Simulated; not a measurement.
# The substitutional impurity Tl_Mg in MgO (Fm-3m) at charge 0, part 2 of 2

How does the lattice of MgO (Fm-3m) respond to Tl_Mg at charge 0, and which states lie at the filling edge? The model is a cell of 54 host atoms with 1 Mg taken out and 1 Tl put in.

Plane-wave PAW DFT, r2SCAN; relaxation and single points of a defect supercell.

So far: The structure; Geometry, r2SCAN.

## 3. Single point on the relaxed structure

Level of this step: plane-wave PAW DFT, r2SCAN; single point of a neutral defect supercell on the structure relaxed with r2SCAN; PAW set soft_1.

Defect states can disperse in a cell of this size, so the energy is taken again at a 2×2×2 shifted mesh, on the relaxed structure. This run also reports how far each state near the gap is spread, and the spin density at the nuclei.

The sampling is now a 2×2×2 shifted mesh.

The input, q0_M1.point/input.yaml:

```yaml
crystal:
  checkpoint: "../q0_M1.relax.run"
  host: checkpoint
basis:
  ecutwfc: 500
  xc_grid: 2
hamiltonian:
  xc: r2scan
  pseudopotentials: { kind: paw, paw: { folder: soft_1 } }
kpoints:
  mp_grid: { grid: [2, 2, 2], shift: [0.5, 0.5, 0.5] }
magnetization:
  spin_polarized: true
  initial_magnetization: 1
  spin_locking: { lock_magnetization: hard }
scf:
  occupations: { method: fermi_dirac, width: 0.01 }
  max_iter: 60
output:
  forces: true
  eigenvalues: true
  charged_corrections:
    epsilon: 3.24
    static_epsilon: 10.37
    defect_position: [0.666667, 0.666667, 0.333333]
  eigenstates: { localisation: true }
  populations: true
  efg: {}
checkpoint:
  read: "../q0_M1.relax.run"
  write: "../q0_M1.point.run"
  compress: false
  write_wavefunctions: false
  write_every: 100000
```

On the command line:

```console
dft run input.yaml --threads 4 --pin off --max-ram 7536MiB --backend cpu --events-out ev --progress --plain --runs-dir out
```

Numbers of over 12 decimals in the logs are rounded to 6 here.

Log:

```text
[...]
crystal.checkpoint: the structure is that of <dir>, a `relax` run, at its step 6: its result, under r2scan at a charge of 0 e; 54 atoms read, 0 with a starting moment; crystal.structure_sha256 for this input is
Tl: output.efg is read without spin–orbit coupling, which moves field gradients at and beside such atoms by some per cent and up to a factor of two; PAW files take it under magnetization.noncollinear and magnetization.spin_orbit
[...]
Crystal: 54 atoms, lattice volume = 502.776 Å³
Basis set: ecut = 500 eV, 12675 PW (Γ), exchange–correlation on 144×144×144 points (8 copies of the dense FFT grid, shifted against one another)
Bands: 272, of which v1, the nominal top of the filled ones, is band 218 counted from 1 (217 counted from 0)
Symmetry: 1 space group operations
[...]
k-points: 4 of 8 (time reversal used)
[...]
Stability of the state it starts from, as read at its close in the collinear treatment: not read, because the mixer in use, unlike msr1, does not test its closes by its own steps (another_mixer); its run was given moments
Starting moments: Σ|m| = 1 μB on 54 of 54 sites; this step starts from the density that it was given
[...]
SCF iter   9: F=-76980.522979 eV  HF=-76980.522979 eV  |F-HF|=4.22e-10  |Δ(HF+E_count)|=   4.93e-9  Δρ=1.19e-6 (↑1.19e-6 ↓1.17e-6)  dr2=1.70e-8  dr2_τ=2.96e-10  dr2_m=3.38e-10  M=1.000 μB ∫|m|=1.171 μB  ethr=1.65e-11  ⟨swp⟩=3.0  Hψ=4348  notcnv=0
SCF 1 converged in 9 iterations: F = -76980.522979 eV  dr2 = 1.70e-8
[...]
this state was not tested for a lower state beside it, because the mixer in use, unlike msr1, does not test its closes by its own steps (another_mixer; see scf.mixing.algorithm and scf.lower_state_search)
SCF converged after 9 iterations
Magnetization: 1.0000 μB (218.0000 up, 217.0000 down)
Absolute magnetization: 1.1412 μB (∫|ρ↑−ρ↓|, with the PAW one-centre terms)
[...]
Per-site moments (μB) at R_I (Å): [(0.00243105, 0.805998), (0.00254588, 0.858378), (5.429164076048187e-6, 0.865906), [... 51 left out ...]
Free energy (F): -76980.522979 eV
[...]
Internal energy: -76980.522979 eV  (E = F + TS)
E sigma→0 (E₀):  -76980.522979 eV
Fermi energy:    11.917496 (↑ 13.173252, ↓ 10.193677) eV
[...]
--- Forces (eV/Å), atoms counted from 1 ---
  atom   1  Mg     0.00843863     0.00411499    -0.00219093
  atom   2  O     -0.01137944    -0.01209584     0.00751522
  [... 6 atoms left out ...]
  atom   9  Mg     0.02341015    -0.02282072    -0.00138589
  [... 3 atoms left out ...]
  atom  13  Mg     0.02598933    -0.00016492    -0.02472691
  [... 14 atoms left out ...]
  atom  28  O      0.04598861     0.03079533    -0.08024332
  [... 3 atoms left out ...]
  atom  32  O      0.03316977    -0.07955893     0.03143656
  [... 1 atom left out ...]
  atom  34  O      0.08029136    -0.03177249    -0.04457503
  [... 9 atoms left out ...]
  atom  44  O     -0.07970063     0.03186264     0.04582052
  atom  45  Mg     0.01255972    -0.00034094     0.01228854
  atom  46  O     -0.03174006     0.07992738    -0.03113731
  [... 3 atoms left out ...]
  atom  50  O     -0.04466869    -0.03125081     0.07987228
  atom  51  Tl     0.00001858    -0.00052580    -0.00001273
  [... 3 atoms left out ...]
  max |Σ_I F_I| component: 2.08e-2 eV/Å
--- PAW observables at the nuclei: V_zz in 10²¹ V/m², potentials from the cell's mean, atoms counted from 1 ---
  [... 16 lines on atoms farther from the defect left out ...]
  atom   9  Mg V_zz =    +0.469625   η = 0.4843   by run symmetry: allowed
            electrostatic potential = -1106.206621 V   contact ρ = 7811.546180 e/Å³   contact ρ_s (e/Å³): all electrons -0.009328, valence -0.009264
  [... 6 lines on atoms farther from the defect left out ...]
  atom  13  Mg V_zz =    +0.474721   η = 0.4381   by run symmetry: allowed
[...]
atom  28  O  V_zz =    +0.449111   η = 0.0292   by run symmetry: allowed
[...]
atom  32  O  V_zz =    +0.448843   η = 0.0321   by run symmetry: allowed
[...]
atom  34  O  V_zz =    +0.449121   η = 0.0294   by run symmetry: allowed
[...]
atom  44  O  V_zz =    +0.449195   η = 0.0288   by run symmetry: allowed
[...]
atom  45  Mg V_zz =    +0.441075   η = 0.7938   by run symmetry: allowed
[...]
atom  46  O  V_zz =    +0.449403   η = 0.0329   by run symmetry: allowed
[...]
atom  50  O  V_zz =    +0.449202   η = 0.0295   by run symmetry: allowed
[...]
atom  51  Tl V_zz =    -0.294608   η = 0.2367   by run symmetry: allowed
[...]
--- Band table (eV; the first three rows and the last of 8) ---
[...]
[... further k-points left out ...]
--- Löwdin populations: 54 sites ---
  site symbol       q [e]    m [muB]
     0     Mg      8.4315     0.0019
     1      O      7.4258     0.0028
  [... 6 atoms left out ...]
     8     Mg      8.4192     0.0013
  [... 3 atoms left out ...]
    12     Mg      8.4193     0.0013
  [... 14 atoms left out ...]
    27      O      7.2780     0.0888
  [... 3 atoms left out ...]
    31      O      7.2780     0.0888
  [... 1 atom left out ...]
    33      O      7.2779     0.0888
  [... 9 atoms left out ...]
    43      O      7.2779     0.0888
    44     Mg      8.4189     0.0013
    45      O      7.2779     0.0888
  [... 3 atoms left out ...]
    49      O      7.2779     0.0888
    50     Tl     12.7319     0.4085
  [... 3 atoms left out ...]
  spilling = 0.008238 (of n_electrons = 435.000000)
```

Wall time 2.6 min (4 threads of Arm Neoverse V1, shared host); peak memory 3.9 GiB.

In the SCF lines HF is the Harris–Foulkes energy and dr2 the Hartree energy of the density residual, in eV; the loop may stop once dr2 is under the threshold and the program's other checks hold. Hψ counts applications of the Hamiltonian.

Under r2SCAN at a 2×2×2 shifted mesh the largest force component on this structure is 0.08 eV/Å.

From eigenstates.tsv, first k-point; energies on the run's zero. The participation number counts the atoms that a state is spread over, of 54; bands count from 0.

| spin | band | energy (eV) | occupation | participation | largest share on | share |
| --- | --- | --- | --- | --- | --- | --- |
| down | 211 | 7.735 | 1.00 | 28.5 | O8 | 0.05 |
| down | 212 | 7.735 | 1.00 | 28.4 | O40 | 0.05 |
| down | 213 | 8.008 | 1.00 | 27.6 | O44 | 0.05 |
| down | 214 | 8.008 | 1.00 | 27.6 | O32 | 0.06 |
| down | 215 | 8.219 | 1.00 | 12.1 | O34 | 0.14 |
| down | 216 | 8.220 | 1.00 | 12.1 | O32 | 0.17 |
| down | 217 | 12.142 | 0.00 | 7.2 | Tl51 | 0.30 |
| down | 218 | 14.719 | 0.00 | 50.4 | Tl51 | 0.05 |
| down | 219 | 15.924 | 0.00 | 29.0 | Tl51 | 0.11 |
| down | 220 | 16.084 | 0.00 | 17.7 | Tl51 | 0.16 |
| down | 221 | 16.091 | 0.00 | 17.7 | Tl51 | 0.16 |
| up | 212 | 7.696 | 1.00 | 27.8 | O40 | 0.05 |
| up | 213 | 7.884 | 1.00 | 17.3 | O34 | 0.10 |
| up | 214 | 7.885 | 1.00 | 17.3 | O32 | 0.12 |
| up | 215 | 8.058 | 1.00 | 28.3 | O34 | 0.05 |
| up | 216 | 8.059 | 1.00 | 28.2 | O32 | 0.06 |
| up | 217 | 11.519 | 1.00 | 6.8 | Tl51 | 0.31 |
| up | 218 | 14.653 | 0.00 | 51.5 | Tl51 | 0.04 |
| up | 219 | 15.726 | 0.00 | 23.0 | Tl51 | 0.14 |
| up | 220 | 15.812 | 0.00 | 14.9 | Tl51 | 0.19 |
| up | 221 | 15.819 | 0.00 | 15.0 | Tl51 | 0.19 |
| up | 222 | 16.538 | 0.00 | 49.3 | O26 | 0.03 |

Under r2SCAN at the first k-point of a 2×2×2 shifted mesh, the highest filled state is spin up, spread over 7 of 54 atoms, and the lowest empty one, 0.62 eV above it, is spin down, spread over 7 of 54 atoms.

Löwdin populations of the atoms near the centre, and their excess over far atoms of the same element, which can also hold differences between inequivalent host sites (the log counts sites from 0):

| atom | distance from the centre (Å) | electrons | excess |
| --- | --- | --- | --- |
| Tl51 | 0.01 | 12.732 | - |
| O44 | 2.29 | 7.278 | -0.148 |
| O28 | 2.29 | 7.278 | -0.148 |
| O46 | 2.29 | 7.278 | -0.148 |
| O32 | 2.29 | 7.278 | -0.148 |
| O50 | 2.29 | 7.278 | -0.148 |
| O34 | 2.30 | 7.278 | -0.148 |
| Mg9 | 3.00 | 8.419 | -0.015 |

The largest moments in the atoms' spheres: Tl51 0.17, O50 0.09, O46 0.09, O44 0.09, O34 0.09, O32 0.09 μB.

Contact couplings A = (2/3) μ0 ge μB gN μN ρs / (2S h), for each element's most abundant magnetic isotope:

| atom | isotope | distance from the centre (Å) | contact spin density (e/Å³) | A (MHz) |
| --- | --- | --- | --- | --- |
| Tl51 | 205Tl | 0.01 | 286 | 111252.0 |
| O44 | 17O | 2.29 | 1.07 | -95.8 |
| O34 | 17O | 2.30 | 1.07 | -95.8 |
| O46 | 17O | 2.29 | 1.07 | -95.8 |
| O28 | 17O | 2.29 | 1.07 | -95.8 |
| O50 | 17O | 2.29 | 1.07 | -95.8 |
| O32 | 17O | 2.29 | 1.07 | -95.8 |
| Mg7 | 25Mg | 4.24 | 0.122 | -4.9 |
| Mg11 | 25Mg | 4.24 | 0.121 | -4.9 |
| Mg29 | 25Mg | 4.24 | 0.121 | -4.9 |

From the caveats of place-levels on the r2SCAN run of this state at a 2×2×2 shifted mesh, each cut to its opening words:

- charge 0 (1 μB): its alignment with the host at atomic sites is doubtful: the cell is too small to show whether the defect's potential has decayed: take a larger one
- charge 0 (1 μB): flagged: stability check not made

## 4. Outcome

| Property | Result |
| --- | --- |
| charge | 0 |
| total moment | 1.00 μB, locked in the input |
| energy gained in the first finished relaxation of this state as set up | 3.07 eV, from the randomly displaced start |
| largest displacement from the ideal sites | 0.19 Å |
| neighbours of Tl51 | O 2.29, O 2.29, O 2.29, O 2.29, O 2.29, O 2.29 Å |
| move of Tl51 off its site | 0.00 Å |
| highest filled state at the first k-point | spin up, spread over 7 of 54 atoms |
| lowest empty state at the first k-point | 0.62 eV above it, spin down, spread over 7 of 54 atoms |
| largest moment in an atom's sphere | 0.17 μB on Tl51 |
| largest contact hyperfine coupling | 111252 MHz (205Tl, Tl51) |

At charge 0 the cell relaxes by 3.07 eV from its start (a figure that depends in part on that start) in its first finished relaxation; after the last one (r2SCAN) atoms stand up to 0.19 Å from the ideal sites; at the first k-point the highest filled state is spread over 7 of 54 atoms and the lowest empty one lies 0.62 eV above it. place-levels (r2SCAN) holds charge 0 at 1 μB, and puts (+1/0) at 3.65 eV and (0/−1) at 4.04 eV above the valence top, with a gap of 5.68 eV. The energy fell by 3.074 eV from the randomly displaced start; against the sites as typed, O44 ends farthest off, by 0.19 Å, once the mean shift is taken out. What this leaves open: the images are only 8.9 Å apart; r2SCAN makes the gap too small and tends to spread out bound carriers; spin–orbit coupling, which can matter with heavy atoms, is left out.

[Logs are printed without paths, hosts, clocks, repeated set-up lines and the standing remarks that a program may print on its own settings, such as how far it seeks lower states.]

[Hosts, paths, dates, database ids (printed as entryN), source tags and the programs' standing remarks are cut or masked in the printed files.]

[A defect's name tells the site on which it was built; relaxed atoms can leave that site.]

[For some hosts the program warned that the k-mesh of the response run may be too coarse for force constants and the static dielectric constant; such warnings are not shown here.]
